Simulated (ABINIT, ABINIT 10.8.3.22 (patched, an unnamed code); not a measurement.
# KI (Pm-3m): changed settings of a GW run in ABINIT

Aim: change inputs of a GW run on KI (Pm-3m) and see what moves.

Main program and level: ABINIT 10.8.3.22 (patched build); LDA and many-body steps on it, plane waves.

### 1. Starting point

The structure is cubic, space group Pm-3m (No. 221). The conventional cell has a = 4.291 Å, b = 4.291 Å, c = 4.291 Å, α = 90.00°, β = 90.00°, γ = 90.00°. Nearest to K lie 8 I at 3.72 Å. Nearest to I lie 8 K at 3.72 Å. Farther neighbours and most contacts between anions are not listed.

The cell and positions are those that the Materials Project relaxed with its own functionals (PBE, PBE+U or r2SCAN), kept fixed. This is not the form that KI usually takes at ambient conditions. Spin-orbit coupling is left out unless a step names it.

### 2. Screening, 2×2×2 mesh, 60 bands, screening to 114.3 eV

This step: ABINIT 10.8.3.22 (patched build); RPA screening on LDA, plane waves, norm-conserving pseudopotentials.

The RPA dielectric matrix is built and inverted for each q.

run.abi reads:

```
acell 3*1.0 Angstrom
rprim 
  4.291196660000 0.000000000000 0.000000000000
  0.000000000000 4.291196660000 0.000000000000
  0.000000000000 0.000000000000 4.291196660000
ntypat 2
znucl 19 53
natom 2
typat 1 2
xred 
  0.000000000000 0.000000000000 0.000000000000
  0.500000000000 0.500000000000 0.500000000000
pp_dirpath "pseudos"
pseudos "K.upf, I.upf"
ecut 32
ngkpt 2 2 2
nshiftk 1
shiftk 0 0 0
kptopt 1
chksymbreak 0
istwfk *1
occopt 1
irdwfk 1
optdriver 3
nband 60
ecuteps 4.2
inclvkb 2
awtr 1
symchi 1
indata_prefix "in"
outdata_prefix "out"
tmpdata_prefix "tmp"
```

Run with:

```bash
$ abinit run.abi > log
```

What it wrote:

```text
.Version 10.8.3.22 of ABINIT. v10.8.2 released Aug 2026.

 Symmetries : space group Pm -3 m (#221); Bravais cP (primitive cubic)
[... echo of the input left out ...]
== DATASET  1 ==================================================================
-   mpi_nproc: 1, omp_nthreads: -1 (-1 if OMP is not activated)

--- !DatasetInfo
iteration_state: {dtset: 1, }
dimensions: {natom: 2, nkpt: 4, mband: 60, nsppol: 1, nspinor: 1, nspden: 1, mpw: 4636, }
cutoff_energies: {ecut:  32.0, pawecutdg:  -1.0, }
electrons: {nelect:   1.60000000E+01, charge:   0.00000000E+00, occopt:   1.00000000E+00, tsmear:   1.00000000E-02, }

 SCREENING: Calculation of the susceptibility and dielectric matrices

 Based on a program developped by R.W. Godby, V. Olevano, G. Onida, and L. Reining.
 Incorporated in ABINIT by V. Olevano, G.-M. Rignanese, and M. Torrent.
.Using double precision arithmetic ; gwpc =  8

[... cell and pseudopotentials left out ...]
--------------------------------------------------------------------------------

 ==== K-mesh for the wavefunctions ====
 Number of points in the irreducible wedge :     4
[... list of points left out ...]
 Together with 48 symmetry operations and time-reversal symmetry
 yields     8 points in the full Brillouin Zone.

 ==== Q-mesh for the screening function ====
 Number of points in the irreducible wedge :     4
[... list of points left out ...]
 Together with 48 symmetry operations and time-reversal symmetry
 yields     8 points in the full Brillouin Zone.

 setmesh: FFT mesh size selected  =    27x   27x   27
          total number of points  =        19683

 vcoul_init : cutoff-mode = AUXILIARY_FUNCTION
 q-points for optical limit:   1
     1)      0.000010    0.000020    0.000030

- screening: taking advantage of time-reversal symmetry
- Maximum band index for partially occupied states nbvw = 8
- Remaining bands to be divided among processors   nbcw = 52
- Number of bands treated by each node ~52

 Number of electrons calculated from density =   16.0000; Expected =   16.0000
 average of density, n =  0.030005
 r_s =    1.9964
 omega_plasma =   16.7090 [eV]

 calculating chi0 at frequencies [eV] :
  1    0.000000E+00    0.000000E+00
  2    0.000000E+00    1.670897E+01

--------------------------------------------------------------------------------
  q-point number  1        q = ( 0.000000, 0.000000, 0.000000) [r.l.u.]
--------------------------------------------------------------------------------
[... chi0 elements left out ...]
 For q-point:  0.000010 0.000020 0.000030
  dielectric constant =   4.5375
  dielectric constant without local fields =   5.4722

  Average fulfillment of the sum rule on Im[epsilon] for q-point    1 :     67.13  [%]
[... wings left out ...]
  q-point number  2        q = ( 0.500000, 0.000000, 0.000000) [r.l.u.]
--------------------------------------------------------------------------------
[... chi0 elements left out ...]
  Average fulfillment of the sum rule on Im[epsilon] for q-point    2 :     76.66  [%]

 [... 2 further q-points ...]
```

It took 5.8 s on 1 MPI rank of Arm Neoverse V2, shared host; peak memory 0.16 GiB.

This step gave:

```yaml
eps_infinity_with_local_fields_on_this_mesh_along_the_program_s_q_direction: 4.537
the_same_without_local_fields: 5.472
plasma_frequency: 16.71 eV
plane_waves_in_the_screening_matrix: 203
```

Local fields lower ε∞ by 17 %. On a Γ-centred mesh this coarse the value itself is usually too large, while a short band sum pulls it down.

### 3. Base

The self-energy is evaluated for the states that the input lists, and the levels follow from it, in one-shot runs by the linearised quasiparticle equation.

This step: G0W0 on LDA, plane waves, norm-conserving pseudopotentials.

run.abi: that of step 2 with these lines changed.

```diff
@@ -23,8 +23,17 @@
 irdwfk 1
-optdriver 3
+optdriver 4
 nband 60
+gwcalctyp 0
+ecutsigx 32
+symsigma 1
+nkptgw 2
+kptgw 
+  0.5000000000 0.5000000000 0.0000000000
+  0.0000000000 0.0000000000 0.0000000000
+bdgw 
+  6 10
+  6 11
 ecuteps 4.2
-inclvkb 2
-awtr 1
-symchi 1
+irdscr 1
+ppmodel 1
 indata_prefix "in"
```

Run with:

```bash
$ abinit run.abi > log
```

What it wrote:

```text
.Version 10.8.3.22 of ABINIT. v10.8.2 released Aug 2026.

 Symmetries : space group Pm -3 m (#221); Bravais cP (primitive cubic)
[... echo of the input left out ...]
== DATASET  1 ==================================================================
-   mpi_nproc: 1, omp_nthreads: -1 (-1 if OMP is not activated)

--- !DatasetInfo
iteration_state: {dtset: 1, }
dimensions: {natom: 2, nkpt: 4, mband: 60, nsppol: 1, nspinor: 1, nspden: 1, mpw: 4636, }
cutoff_energies: {ecut:  32.0, pawecutdg:  -1.0, }
electrons: {nelect:   1.60000000E+01, charge:   0.00000000E+00, occopt:   1.00000000E+00, tsmear:   1.00000000E-02, }

 SIGMA: Calculation of the GW corrections

 Based on a program developped by R.W. Godby, V. Olevano, G. Onida, and L. Reining.
 Incorporated in ABINIT by V. Olevano, G.-M. Rignanese, and M. Torrent.
.Using double precision arithmetic ; gwpc =  8

[... cell and pseudopotentials left out ...]
--------------------------------------------------------------------------------

 ==== K-mesh for the wavefunctions ====
 Number of points in the irreducible wedge :     4
[... list of points left out ...]
 Together with 48 symmetry operations and time-reversal symmetry
 yields     8 points in the full Brillouin Zone.

 ==== Q-mesh for screening function ====
 Number of points in the irreducible wedge :     4
[... list of points left out ...]
 Together with 48 symmetry operations and time-reversal symmetry
 yields     8 points in the full Brillouin Zone.

 vcoul_init : cutoff-mode = AUXILIARY_FUNCTION
 q-points for optical limit:   1
     1)      0.000010    0.000020    0.000030
 setmesh: FFT mesh size selected  =    45x   45x   45
          total number of points  =        91125

 Number of electrons calculated from density =   16.0000; Expected =   16.0000
 average of density, n =  0.030005
 r_s =    1.9964
 omega_plasma =   16.7090 [eV]

 === KS Band Gaps ===
  >>>> For spin  1
   Minimum direct gap =   3.3522 [eV], located at k-point      :   0.0000  0.0000  0.0000
   Fundamental gap    =   2.9838 [eV], Top of valence bands at :   0.5000  0.5000  0.0000
                                       Bottom of conduction at :   0.0000  0.0000  0.0000
 SIGMA fundamental parameters:
 PLASMON POLE MODEL  1
 number of plane-waves for SigmaX                 4625
 number of plane-waves for SigmaC and W            203
 number of plane-waves for wavefunctions          4625
 number of bands                                    60
 number of independent spin polarizations            1
 number of spinorial components                      1
 number of k-points in IBZ                           4
 number of q-points in IBZ                           4
 number of symmetry operations                      48
 number of k-points in BZ                            8
 number of q-points in BZ                            8
 number of frequencies for dSigma/dE                 9
 frequency step for dSigma/dE [eV]                0.25
 number of omega for Sigma on real axis              0
 max omega for Sigma on real axis  [eV]           0.00
 zcut for avoiding poles [eV]                     0.10

 EPSILON^-1 parameters (SCR file):
 dimension of the eps^-1 matrix on file            203
 dimension of the eps^-1 matrix used               203
 number of plane-waves for wavefunctions          4625
 number of bands                                    60
 number of q-points in IBZ                           4
 number of frequencies                               2
 number of real frequencies                          1
 number of imag frequencies                          1

 matrix elements of self-energy operator (all in [eV])

 Perturbative Calculation

--- !SelfEnergy_ee
iteration_state: {dtset: 1, }
kpoint     : [   0.500,    0.500,    0.000, ]
spin       : 1
KS_gap     :    3.663
QP_gap     :    5.549
Delta_QP_KS:    1.886
data: !SigmaeeData |
     Band     E0 <VxcDFT>   SigX SigC(E0)      Z dSigC/dE  Sig(E)    E-E0       E
        6  -0.429 -10.326 -13.514   1.953   0.840  -0.191 -11.363  -1.037  -1.465
        7  -0.429 -10.326 -13.514   1.953   0.840  -0.191 -11.363  -1.037  -1.465
        8   1.313 -11.349 -14.380   2.001   0.804  -0.243 -12.177  -0.828   0.485
        9   4.976  -7.412  -3.047  -3.096   0.834  -0.200  -6.354   1.058   6.034
       10   6.804  -8.569  -3.617  -3.162   0.831  -0.204  -7.082   1.487   8.290

--- !SelfEnergy_ee
iteration_state: {dtset: 1, }
kpoint     : [   0.000,    0.000,    0.000, ]
spin       : 1
KS_gap     :    3.352
QP_gap     :    5.313
Delta_QP_KS:    1.961
data: !SigmaeeData |
     Band     E0 <VxcDFT>   SigX SigC(E0)      Z dSigC/dE  Sig(E)    E-E0       E
        6   0.944 -11.106 -14.169   1.982   0.804  -0.244 -11.975  -0.869   0.075
        7   0.944 -11.106 -14.169   1.982   0.804  -0.244 -11.975  -0.869   0.075
        8   0.944 -11.106 -14.169   1.982   0.804  -0.244 -11.975  -0.869   0.075
        9   4.297  -7.545  -3.043  -3.193   0.834  -0.199  -6.453   1.092   5.389
       10   5.876  -7.801  -3.166  -3.111   0.833  -0.201  -6.532   1.269   7.145
       11   5.876  -7.801  -3.166  -3.111   0.833  -0.201  -6.532   1.269   7.145

== END DATASET(S) ==============================================================
================================================================================

 -outvars: echo values of variables after computation  --------
           etotal      0.0000000000E+00
            nband          60
             nkpt           4
          spgroup         221
 [... the other variables as echoed above ...]

 Calculation completed.
```

Wall time 7.5 s (1 MPI rank); peak memory 0.18 GiB.

This step gave:

```
G0W0 gap on the points computed              : 4.904 eV
starting gap on the mesh                     : 2.984 eV
k of the valence top                         : 0.5, 0.5, 0
k of the conduction bottom                   : 0, 0, 0
Z at the valence top                         : 0.804
Z at the conduction bottom                   : 0.834
least direct G0W0 gap on the computed points : 5.314 eV
```

The gap on the mesh goes from 2.98 eV to 4.90 eV, a correction of +1.92 eV.

### 4. No symmetry in the self-energy

run.abi: that of step 3 with these lines changed.

```diff
@@ -27,3 +27,3 @@
 ecutsigx 32
-symsigma 1
+symsigma 0
 nkptgw 2
```

Run with:

```bash
$ abinit run.abi > log
```

What it wrote:

```text
.Version 10.8.3.22 of ABINIT. v10.8.2 released Aug 2026.

 Symmetries : space group Pm -3 m (#221); Bravais cP (primitive cubic)
[... echo of the input left out ...]
== DATASET  1 ==================================================================
-   mpi_nproc: 1, omp_nthreads: -1 (-1 if OMP is not activated)

--- !DatasetInfo
iteration_state: {dtset: 1, }
dimensions: {natom: 2, nkpt: 4, mband: 60, nsppol: 1, nspinor: 1, nspden: 1, mpw: 4636, }
cutoff_energies: {ecut:  32.0, pawecutdg:  -1.0, }
electrons: {nelect:   1.60000000E+01, charge:   0.00000000E+00, occopt:   1.00000000E+00, tsmear:   1.00000000E-02, }

 SIGMA: Calculation of the GW corrections

 Based on a program developped by R.W. Godby, V. Olevano, G. Onida, and L. Reining.
 Incorporated in ABINIT by V. Olevano, G.-M. Rignanese, and M. Torrent.
.Using double precision arithmetic ; gwpc =  8

[... cell and pseudopotentials left out ...]
--------------------------------------------------------------------------------

 ==== K-mesh for the wavefunctions ====
 Number of points in the irreducible wedge :     4
[... list of points left out ...]
 Together with 48 symmetry operations and time-reversal symmetry
 yields     8 points in the full Brillouin Zone.

 ==== Q-mesh for screening function ====
 Number of points in the irreducible wedge :     4
[... list of points left out ...]
 Together with 48 symmetry operations and time-reversal symmetry
 yields     8 points in the full Brillouin Zone.

 vcoul_init : cutoff-mode = AUXILIARY_FUNCTION
 q-points for optical limit:   1
     1)      0.000010    0.000020    0.000030
 setmesh: FFT mesh size selected  =    45x   45x   45
          total number of points  =        91125

 Number of electrons calculated from density =   16.0000; Expected =   16.0000
[...]
number of omega for Sigma on real axis              0
 max omega for Sigma on real axis  [eV]           0.00
 zcut for avoiding poles [eV]                     0.10

 EPSILON^-1 parameters (SCR file):
 dimension of the eps^-1 matrix on file            203
 dimension of the eps^-1 matrix used               203
 number of plane-waves for wavefunctions          4625
 number of bands                                    60
 number of q-points in IBZ                           4
 number of frequencies                               2
 number of real frequencies                          1
 number of imag frequencies                          1

 matrix elements of self-energy operator (all in [eV])

 Perturbative Calculation

--- !SelfEnergy_ee
iteration_state: {dtset: 1, }
kpoint     : [   0.500,    0.500,    0.000, ]
spin       : 1
KS_gap     :    3.663
QP_gap     :    5.549
Delta_QP_KS:    1.886
data: !SigmaeeData |
     Band     E0 <VxcDFT>   SigX SigC(E0)      Z dSigC/dE  Sig(E)    E-E0       E
        6  -0.429 -10.326 -13.514   1.952   0.846  -0.182 -11.371  -1.045  -1.474
        7  -0.429 -10.326 -13.514   1.953   0.833  -0.200 -11.355  -1.029  -1.457
        8   1.313 -11.349 -14.380   2.001   0.804  -0.243 -12.177  -0.828   0.485
[...]
--- !SelfEnergy_ee
iteration_state: {dtset: 1, }
kpoint     : [   0.000,    0.000,    0.000, ]
spin       : 1
KS_gap     :    3.352
QP_gap     :    5.314
Delta_QP_KS:    1.962
data: !SigmaeeData |
     Band     E0 <VxcDFT>   SigX SigC(E0)      Z dSigC/dE  Sig(E)    E-E0       E
[...]
10   5.876  -7.801  -3.166  -3.111   0.833  -0.201  -6.532   1.269   7.145
       11   5.876  -7.801  -3.166  -3.111   0.833  -0.201  -6.532   1.269   7.145

== END DATASET(S) ==============================================================
================================================================================

 -outvars: echo values of variables after computation  --------
           etotal      0.0000000000E+00
            nband          60
             nkpt           4
          spgroup         221
 [... the other variables as echoed above ...]

 Calculation completed.
```

Wall time 11 s (1 MPI rank); peak memory 0.18 GiB.

Numbers from this step:

* G0W0 gap on the points computed: 4.904 eV
* starting gap on the mesh: 2.984 eV
* k of the valence top: 0.5, 0.5, 0
* k of the conduction bottom: 0, 0, 0
* Z at the valence top: 0.804
* Z at the conduction bottom: 0.834
* least direct G0W0 gap on the computed points: 5.313 eV

Against G0W0 in ABINIT (2×2×2 mesh, 60 bands, screening to 114.3 eV, Godby-Needs plasmon pole), the gap moves by +0.000 eV.

### 5. Exchange cutoff of one hartree

run.abi: that of step 4 with these lines changed.

```diff
@@ -26,4 +26,4 @@
 gwcalctyp 0
-ecutsigx 32
-symsigma 0
+ecutsigx 1
+symsigma 1
 nkptgw 2
```

Run with:

```bash
$ abinit run.abi > log
```

What it wrote:

```text
.Version 10.8.3.22 of ABINIT. v10.8.2 released Aug 2026.

 Symmetries : space group Pm -3 m (#221); Bravais cP (primitive cubic)
[... echo of the input left out ...]
== DATASET  1 ==================================================================
-   mpi_nproc: 1, omp_nthreads: -1 (-1 if OMP is not activated)

--- !DatasetInfo
iteration_state: {dtset: 1, }
dimensions: {natom: 2, nkpt: 4, mband: 60, nsppol: 1, nspinor: 1, nspden: 1, mpw: 4636, }
cutoff_energies: {ecut:  32.0, pawecutdg:  -1.0, }
electrons: {nelect:   1.60000000E+01, charge:   0.00000000E+00, occopt:   1.00000000E+00, tsmear:   1.00000000E-02, }

 SIGMA: Calculation of the GW corrections

 Based on a program developped by R.W. Godby, V. Olevano, G. Onida, and L. Reining.
 Incorporated in ABINIT by V. Olevano, G.-M. Rignanese, and M. Torrent.
.Using double precision arithmetic ; gwpc =  8

[... cell and pseudopotentials left out ...]
--------------------------------------------------------------------------------

 ==== K-mesh for the wavefunctions ====
 Number of points in the irreducible wedge :     4
[... list of points left out ...]
 Together with 48 symmetry operations and time-reversal symmetry
 yields     8 points in the full Brillouin Zone.

 ==== Q-mesh for screening function ====
 Number of points in the irreducible wedge :     4
[... list of points left out ...]
 Together with 48 symmetry operations and time-reversal symmetry
 yields     8 points in the full Brillouin Zone.

 vcoul_init : cutoff-mode = AUXILIARY_FUNCTION
 q-points for optical limit:   1
     1)      0.000010    0.000020    0.000030
 setmesh: FFT mesh size selected  =    25x   25x   25
          total number of points  =        15625

 Number of electrons calculated from density =   16.0000; Expected =   16.0000
[...]
number of omega for Sigma on real axis              0
 max omega for Sigma on real axis  [eV]           0.00
 zcut for avoiding poles [eV]                     0.10

 EPSILON^-1 parameters (SCR file):
 dimension of the eps^-1 matrix on file            203
 dimension of the eps^-1 matrix used                27
 number of plane-waves for wavefunctions          4625
 number of bands                                    60
 number of q-points in IBZ                           4
 number of frequencies                               2
 number of real frequencies                          1
 number of imag frequencies                          1

 matrix elements of self-energy operator (all in [eV])

 Perturbative Calculation

--- !SelfEnergy_ee
iteration_state: {dtset: 1, }
kpoint     : [   0.500,    0.500,    0.000, ]
spin       : 1
KS_gap     :    3.663
QP_gap     :    4.771
Delta_QP_KS:    1.108
data: !SigmaeeData |
     Band     E0 <VxcDFT>   SigX SigC(E0)      Z dSigC/dE  Sig(E)    E-E0       E
        6  -0.429 -10.326 -12.190   2.041   0.855  -0.170 -10.175   0.151  -0.277
        7  -0.429 -10.326 -12.190   2.041   0.855  -0.170 -10.175   0.151  -0.277
        8   1.313 -11.349 -12.772   2.172   0.820  -0.219 -10.735   0.614   1.927
[...]
--- !SelfEnergy_ee
iteration_state: {dtset: 1, }
kpoint     : [   0.000,    0.000,    0.000, ]
spin       : 1
KS_gap     :    3.352
QP_gap     :    4.754
Delta_QP_KS:    1.401
data: !SigmaeeData |
     Band     E0 <VxcDFT>   SigX SigC(E0)      Z dSigC/dE  Sig(E)    E-E0       E
[...]
10   5.876  -7.801  -2.229  -3.180   0.835  -0.197  -5.804   1.997   7.873
       11   5.876  -7.801  -2.229  -3.180   0.835  -0.197  -5.804   1.998   7.873

== END DATASET(S) ==============================================================
================================================================================

 -outvars: echo values of variables after computation  --------
           etotal      0.0000000000E+00
            nband          60
             nkpt           4
          spgroup         221
 [... the other variables as echoed above ...]

 Calculation completed.
```

The job ended after 2.3 s (1 MPI rank; peak memory 0.15 GiB).

The run ended normally, though the input holds a fault or crude settings.

The fault put into this input: exchange cutoff of one hartree. It printed a gap of 4.29 eV, an artefact of the input.

### 6. The runs together

Times are wall times on 1 MPI rank of Arm Neoverse V2, shared host, good to a factor of about two. A run's time includes the screening step that it read.

```csv
run,mesh,bands,screening cutoff (eV),DFT gap (eV),gap on the mesh (eV),direct (eV),ε∞ used,time
base,2×2×2,60,114.3,2.984,4.904,5.314,4.54,13 s
no symmetry in the self-energy,2×2×2,60,114.3,2.984,4.904,5.313,4.54,17 s
```

### 7. What came out

```yaml
base: 4.904 eV
no_symmetry_in_the_self_energy: 4.904 eV
known_limits: not at the basis limit; no spin-orbit coupling; coarse k mesh
```

No symmetry in the self-energy: no change against base (keys changed: symsigma). Bands and cutoff are finite, so the gap is not at the basis limit. The miss can reach some tenths of an eV and take either sign; the mesh is an error of its own. In the G0W0 runs levels were corrected at 2 k points alone, so a gap called «on the mesh» is the least over those, and an edge elsewhere would be missed. The 2×2×2 mesh is coarse for this cell, which bears on the long-range parts of exchange and screening. The many-body steps are scalar-relativistic: spin-orbit coupling is not in them.

[Paths, hosts, dates, memory and timing lines, banners, echoed tables and standing remarks are left out of the program output.]

[Logs are printed without paths, hosts, clocks, repeated set-up lines and the standing remarks that a program may print on its own settings, such as how far it seeks lower states.]

[Runs of the session that timed out or met a known fault of the program may be left out.]

[Hosts, paths, dates, database ids (printed as entryN), source tags and the programs' standing remarks are cut or masked in the printed files.]

[G0W0 gaps are taken among the corrected bands and points alone; a level outside them can change the order at an edge.]

[Where the unnamed code stands beside ABINIT at settings called matched, ABINIT's density can come from a denser mesh and the files from another edition; pairs whose starting gaps differed by over 0.03 eV were left out, so agreement reads better than it is.]
